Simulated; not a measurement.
# TePdS (model structure): what the settings do to the optical spectrum, part 2 of 2

Aim: to see which settings the spectrum of TePdS (model structure) depends on, and what each costs. The structure is a model built here, which may or may not match a known phase.

DFT, PBE, plane-wave PAW, default files, scalar-relativistic, independent-particle optical response without local fields.

So far. Step 4 (Scissors of 1 eV): The static polarisability goes from 16.1 to 9.59 Å, the least direct gap goes from 0.822 to 1.82 eV, the onset goes from 0.822 to 1.82 eV and the strongest peak goes from 1.19 to 2.17 eV, at about the same cost.

### 6. Functional PBEsol

Another local or semilocal functional on the same cell shows how much of the result is the choice of functional.

This step: DFT, PBEsol, plane-wave PAW, default files, scalar-relativistic, independent-particle optical response without local fields.

File input.yaml:

```yaml
crystal:
  lattice:
    - [3.7992332401, 0.0, 0.0]
    - [-1.8996166201, 3.2902325009, 0.0]
    - [0.0, 0.0, 28.949279858]
  atoms:
    - { symbol: Te, position: [0.6666666667, 0.3333333333, 0.3684928158] }
    - { symbol: Pd, position: [0.0, 0.0, 0.3184132526] }
    - { symbol: S, position: [0.3333333333, 0.6666666667, 0.27798767] }
  periodic: [true, true, false]
kpoints:
  mp_grid: { grid: [8, 8, 1] }
scf:
  occupations: { method: fixed }
hamiltonian:
  xc: pbesol
  pseudopotentials: { kind: paw }
output:
  optics:
    e_range: [0, 10]
    de: 0.05
    sigma: 0.1
    nscf_kmesh: { grid: [15, 15, 1] }
    bands: { spectra_wanted_up_to: 10 }
```

On the command line:

```console
> dft run input.yaml --threads 4 --pin off --max-ram 8192MiB --backend cpu --events-out ev --progress --plain --runs-dir out
```

Numbers of over 12 decimals in the logs are rounded to 6 here.

Log:

```text
[...]
Crystal: 3 atoms, lattice volume = 361.876 Å³
Basis set: ecut = 420 eV, 7093 PW (Γ)
Bands: 24, of which v1, the nominal top of the filled ones, is band 20 counted from 1 (19 counted from 0)
[...]
k-points: 10 of 64 (time reversal used)
[...]
SCF 1 converged in 14 iterations: F = -14693.482651 eV  dr2 = 5.30e-12
[...]
SCF converged after 14 iterations
Free energy (F): -14693.482651 eV
[...]
Fermi energy:    -5.460147 eV
[...]
(head of the table of spectra)
# eps_inf(xx yy zz) = 8.204532 8.204532 2.940389
# eps_inf_bands = all
# eps_inf_summed_bands(xx yy zz) = 8.159587 8.159587 2.891677
# eps_inf_completed(xx yy zz) = 8.204532 8.204532 2.940389
# k_sum = mesh_cells
# eps2_relative_error = 0.0017
# eps_inf_relative_error = 0.0039
# f_sum_n_eff(xx yy zz) = 17.409991 17.409991 16.935354 of n_electrons = 40.000000
# f_sum_n_eff_momentum_only(xx yy zz) = 14.793011 14.793011 14.479755
# n_bands = 51
# n_bands_set_by = photon_energy
# valid_up_to_ev = 14.769871
# evaluated_top_ev = 103.000000
# all_electron_strengths = true
# band_completion = completed
# lanczos_steps = 9
# wanted_up_to_ev = 10.000000
# change_inside_cells = 0.0007 (estimated)
```

The job ended after 21 s (4 threads of Intel Xeon 6975P-C (Granite Rapids), shared host; peak memory 1.4 GiB; 81 s of CPU time).

Read-outs, printed or worked out from the files:

- static polarisability along x: 16.60 Å
- onset (0.5 % absorbance, or the direct gap if higher): 0.7991 eV
- strongest absorbance peak: 1.164 eV
- peak absorbance: 15.58 %
- least direct gap on the mesh: 0.7991 eV
- bands summed: 51
- spectra valid up to: 14.77 eV
- program's estimate of the k-sum error in Im epsilon: 0.17 %
- electrons in the f-sum: 17.41

The absorbance of the free sheet has structure finer than the step of the table below, so its rows give means over 0.25 eV, whole bins alone (the curve runs from 0 to 10 eV). Peaks (eV: height): base run 1.200: 15.5, 2.200: 13.9, 4.200: 6.47, 6.300: 11.9, 7.350: 12.4, 9.250: 8.90; functional PBEsol 1.150: 15.5, 2.200: 14.1, 4.200: 6.63, 6.250: 12.3, 7.350: 11.9, 9.200: 8.96.

The runs together. The absorbance of the free sheet by photon energy; means over each step:

```
photon energy (eV)  base run (%)  functional PBEsol (%)
              0.25             0                      0
              0.50        0.0249                 0.0502
              0.75          4.93                   5.86
              1.00          13.1                   13.4
              1.25          14.8                   14.8
              1.50          13.2                   13.0
              1.75          10.7                   10.5
              2.00          9.60                   9.51
              2.25          12.9                   13.0
              2.50          12.7                   12.6
              2.75          11.2                   11.1
              3.00          7.57                   7.47
              3.25          6.65                   6.79
              3.50          5.05                   5.06
              3.75          4.87                   4.95
              4.00          5.28                   5.20
              4.25          5.73                   5.90
              4.50          3.89                   3.92
              4.75          4.54                   4.52
              5.00          3.97                   3.97
              5.25          4.41                   4.43
              5.50          4.51                   4.69
              5.75          6.46                   7.15
              6.00          7.00                   8.05
              6.25          10.9                   11.6
              6.50          10.1                   9.77
              6.75          9.03                   9.42
              7.00          9.22                   9.52
              7.25          10.6                   10.7
              7.50          10.6                   10.2
              7.75          7.71                   7.41
              8.00          6.59                   6.49
              8.25          6.38                   6.32
              8.50          6.29                   6.37
              8.75          7.72                   7.87
              9.00          7.82                   7.82
              9.25          8.76                   8.87
              9.50          8.51                   8.62
              9.75          8.17                   8.07
```

The static polarisability goes from 16.1 to 16.6 Å, the least direct gap goes from 0.822 to 0.799 eV, the onset goes from 0.822 to 0.799 eV and the strongest peak goes from 1.19 to 1.16 eV, at about the same cost.

### 7. Functional r2SCAN

r2SCAN is a meta-GGA; through the kinetic-energy density it tends to open gaps somewhat over a GGA.

This step: DFT, r2SCAN, plane-wave PAW, default files, scalar-relativistic, independent-particle optical response without local fields.

Edit input.yaml of step 6 so:

```diff
@@ -15,3 +15,3 @@
 hamiltonian:
-  xc: pbesol
+  xc: r2scan
   pseudopotentials: { kind: paw }
```

Log:

```text
[...]
Crystal: 3 atoms, lattice volume = 361.876 Å³
Basis set: ecut = 500 eV, 9069 PW (Γ), exchange–correlation on 120×120×864 points (64 copies of the dense FFT grid, shifted against one another)
Bands: 24, of which v1, the nominal top of the filled ones, is band 20 counted from 1 (19 counted from 0)
[...]
k-points: 10 of 64 (time reversal used)
[...]
SCF 1 converged in 16 iterations: F = -14886.862628 eV  dr2 = 6.10e-12
[...]
SCF converged after 16 iterations
Free energy (F): -14886.862628 eV
[...]
Fermi energy:    -5.673173 eV
[...]
(head of the table of spectra)
# eps_inf(xx yy zz) = 6.836967 6.836967 2.780999
# eps_inf_bands = all
# eps_inf_summed_bands(xx yy zz) = 6.791865 6.791865 2.731758
# eps_inf_completed(xx yy zz) = 6.836967 6.836967 2.780999
# k_sum = mesh_cells
# eps2_relative_error = 0.0017
# eps_inf_relative_error = 0.0039
# f_sum_n_eff(xx yy zz) = 17.887191 17.887191 17.358347 of n_electrons = 40.000000
# f_sum_n_eff_momentum_only(xx yy zz) = 13.821071 13.821071 13.491606
# n_bands = 50
# n_bands_set_by = photon_energy
# valid_up_to_ev = 15.066597
# evaluated_top_ev = 105.400000
# all_electron_strengths = true
# band_completion = completed
# lanczos_steps = 10
# wanted_up_to_ev = 10.000000
# change_inside_cells = 0.0008 (estimated)
```

It took 44 s on 4 threads; peak memory 1.9 GiB.

This step gave:

* static polarisability along x: 13.45 Å
* onset (0.5 % absorbance, or the direct gap if higher): 0.9436 eV
* strongest absorbance peak: 1.346 eV
* peak absorbance: 15.22 %
* least direct gap on the mesh: 0.9436 eV
* bands summed: 50
* spectra valid up to: 15.07 eV
* electrons in the f-sum: 17.89

The absorbance of the free sheet has structure finer than the step of the table below, so its rows give means over 0.5 eV, whole bins alone (the curve runs from 0 to 10 eV). Peaks (eV: height): base run 1.20: 15.5, 2.20: 13.9, 4.20: 6.47, 6.30: 11.9, 7.35: 12.4, 9.25: 8.90; functional r2SCAN 1.35: 15.2, 2.70: 13.9, 4.40: 5.97, 4.95: 5.60, 6.85: 12.7, 7.90: 12.6.

The runs together. Table of absorbance of the free sheet by photon energy; means over each step:

```
photon energy (eV)  base run (%)  functional r2SCAN (%)
               0.5         0.389                 0.0100
               1.0          12.5                   8.67
               1.5          13.0                   14.2
               2.0          10.7                   10.6
               2.5          12.6                   12.8
               3.0          8.01                   10.3
               3.5          5.40                   5.91
               4.0          5.36                   4.82
               4.5          4.46                   5.02
               5.0          4.23                   4.39
               5.5          4.78                   4.23
               6.0          7.71                   4.13
               6.5          10.2                   7.26
               7.0          9.27                   10.2
               7.5          10.2                   8.89
               8.0          6.77                   10.8
               8.5          6.65                   6.98
               9.0          8.01                   6.44
               9.5          8.56                   7.76
```

The static polarisability goes from 16.1 to 13.4 Å, the least direct gap goes from 0.822 to 0.944 eV, the onset goes from 0.822 to 0.944 eV and the strongest peak goes from 1.19 to 1.35 eV, at 2.1 times the base run's time.

### 8. Settings drawn wide

A run with unusual but legal settings.

This step: DFT, revPBE, plane-wave PAW, default files, scalar-relativistic, independent-particle optical response without local fields.

Edit input.yaml of step 7 so:

```diff
@@ -14,4 +14,5 @@
   occupations: { method: fixed }
+  initial_density: { chi_scale: 0.1 }
 hamiltonian:
-  xc: r2scan
+  xc: revpbe
   pseudopotentials: { kind: paw }
```

Log:

```text
[...]
Crystal: 3 atoms, lattice volume = 361.876 Å³
Basis set: ecut = 420 eV, 7093 PW (Γ)
Bands: 24, of which v1, the nominal top of the filled ones, is band 20 counted from 1 (19 counted from 0)
[...]
k-points: 10 of 64 (time reversal used)
[...]
SCF 1 converged in 20 iterations: F = -14869.665685 eV  dr2 = 3.67e-12
[...]
SCF converged after 20 iterations
Free energy (F): -14869.665685 eV
[...]
Fermi energy:    -5.338463 eV
[...]
(head of the table of spectra)
# eps_inf(xx yy zz) = 7.737999 7.737999 2.929532
# eps_inf_bands = all
# eps_inf_summed_bands(xx yy zz) = 7.692631 7.692631 2.880028
# eps_inf_completed(xx yy zz) = 7.737999 7.737999 2.929532
# k_sum = mesh_cells
# eps2_relative_error = 0.0016
# eps_inf_relative_error = 0.0039
# f_sum_n_eff(xx yy zz) = 17.295432 17.295432 16.798805 of n_electrons = 40.000000
# f_sum_n_eff_momentum_only(xx yy zz) = 14.695250 14.695250 14.358887
# n_bands = 51
# n_bands_set_by = photon_energy
# valid_up_to_ev = 14.689740
# evaluated_top_ev = 103.050000
# all_electron_strengths = true
# band_completion = completed
# lanczos_steps = 9
# wanted_up_to_ev = 10.000000
# change_inside_cells = 0.0008 (estimated)
```

Run time: 22 s. Hardware: 4 threads; peak memory 1.5 GiB; 83 s of CPU time.

Read-outs, printed or worked out from the files:

* static polarisability along x: 15.52 Å
* onset (0.5 % absorbance, or the direct gap if higher): 0.8406 eV
* strongest absorbance peak: 1.212 eV
* peak absorbance: 15.37 %
* least direct gap on the mesh: 0.8406 eV
* bands summed: 51
* spectra valid up to: 14.69 eV
* program's estimate of the k-sum error in Im epsilon: 0.16 %
* electrons in the f-sum: 17.30

The absorbance of the free sheet has structure finer than the step of the table below, so its rows give means over 0.5 eV, whole bins alone (the curve runs from 0 to 10 eV). Peaks (eV: height): base run 1.20: 15.5, 2.20: 13.9, 4.20: 6.47, 6.30: 11.9, 7.35: 12.4, 9.25: 8.90; settings drawn wide 1.20: 15.4, 2.20: 13.7, 6.40: 12.2, 7.35: 12.7, 9.55: 9.00.

The runs together. Absorbance of the free sheet against photon energy; means over each step:

```
photon energy (eV)  base run (%)  settings drawn wide (%)
               0.5         0.389                    0.237
               1.0          12.5                     11.9
               1.5          13.0                     13.2
               2.0          10.7                     10.8
               2.5          12.6                     12.7
               3.0          8.01                     8.08
               3.5          5.40                     5.46
               4.0          5.36                     5.29
               4.5          4.46                     4.43
               5.0          4.23                     4.25
               5.5          4.78                     4.46
               6.0          7.71                     6.95
               6.5          10.2                     10.5
               7.0          9.27                     9.01
               7.5          10.2                     10.5
               8.0          6.77                     6.96
               8.5          6.65                     6.52
               9.0          8.01                     7.94
               9.5          8.56                     8.60
```

The static polarisability goes from 16.1 to 15.5 Å, the least direct gap goes from 0.822 to 0.841 eV, the onset goes from 0.822 to 0.841 eV and the strongest peak goes from 1.19 to 1.21 eV, at about the same cost.

### 9. Runs side by side

Missteps, static runs and runs along another axis are left out of this table.

Times are for 4 threads of Intel Xeon 6975P-C (Granite Rapids), shared host. Results by setting:

```
no.                  run  static polarisability along x (Å)  onset (0.5 % absorbance, or the direct gap if higher) (eV)  strongest absorbance peak (eV)  time  memory (GiB)
  1             spectrum                              16.07                                                      0.8221                           1.188  21 s           1.4
  2     scissors of 1 eV                              9.591                                                       1.822                           2.171  20 s           1.4
  3    functional PBEsol                              16.60                                                      0.7991                           1.164  21 s           1.4
  4    functional r2SCAN                              13.45                                                      0.9436                           1.346  44 s           1.9
  5  settings drawn wide                              15.52                                                      0.8406                           1.212  22 s           1.5
```

### 10. Summary of results

```json
{
  "static polarisability along x": "16.1 Å",
  "onset (0.5 % absorbance, or the direct gap if higher)": "0.822 eV",
  "strongest absorbance peak": "1.19 eV",
  "peak absorbance": "15.5 %"
}
```

The static polarisability, missteps apart, moves most in “scissors of 1 eV” (-40 %), “functional r2SCAN” (-16 %) and “settings drawn wide” (-3 %). Lines 0.1 eV wide carry a tail of absorption under the direct gap, past the threshold already at 0.66 eV. Across the runs of step 9 the static polarisability along x runs from 9.59 Å (scissors of 1 eV) to 16.6 Å (functional PBEsol), while the wall time spans a factor of 2.2. Excitons and phonon-assisted transitions are missing, and so are local fields; PBE gaps are as a rule too small, which pulls the onset down and the polarisability up. In the base run ε includes the program's bounded estimate of what the bands above those summed add. Spin-orbit coupling is left out although heavy atoms are present. In the base run the cell is 28.9 Å high, and the in-plane polarisability is (ε − 1) times that height over 4π; a run in another cell uses its own height.

[Logs are printed without paths, hosts, clocks, repeated set-up lines and the standing remarks that a program may print on its own settings, such as how far it seeks lower states.]

[Hosts, paths, dates, database ids (printed as entryN), source tags and the programs' standing remarks are cut or masked in the printed files.]
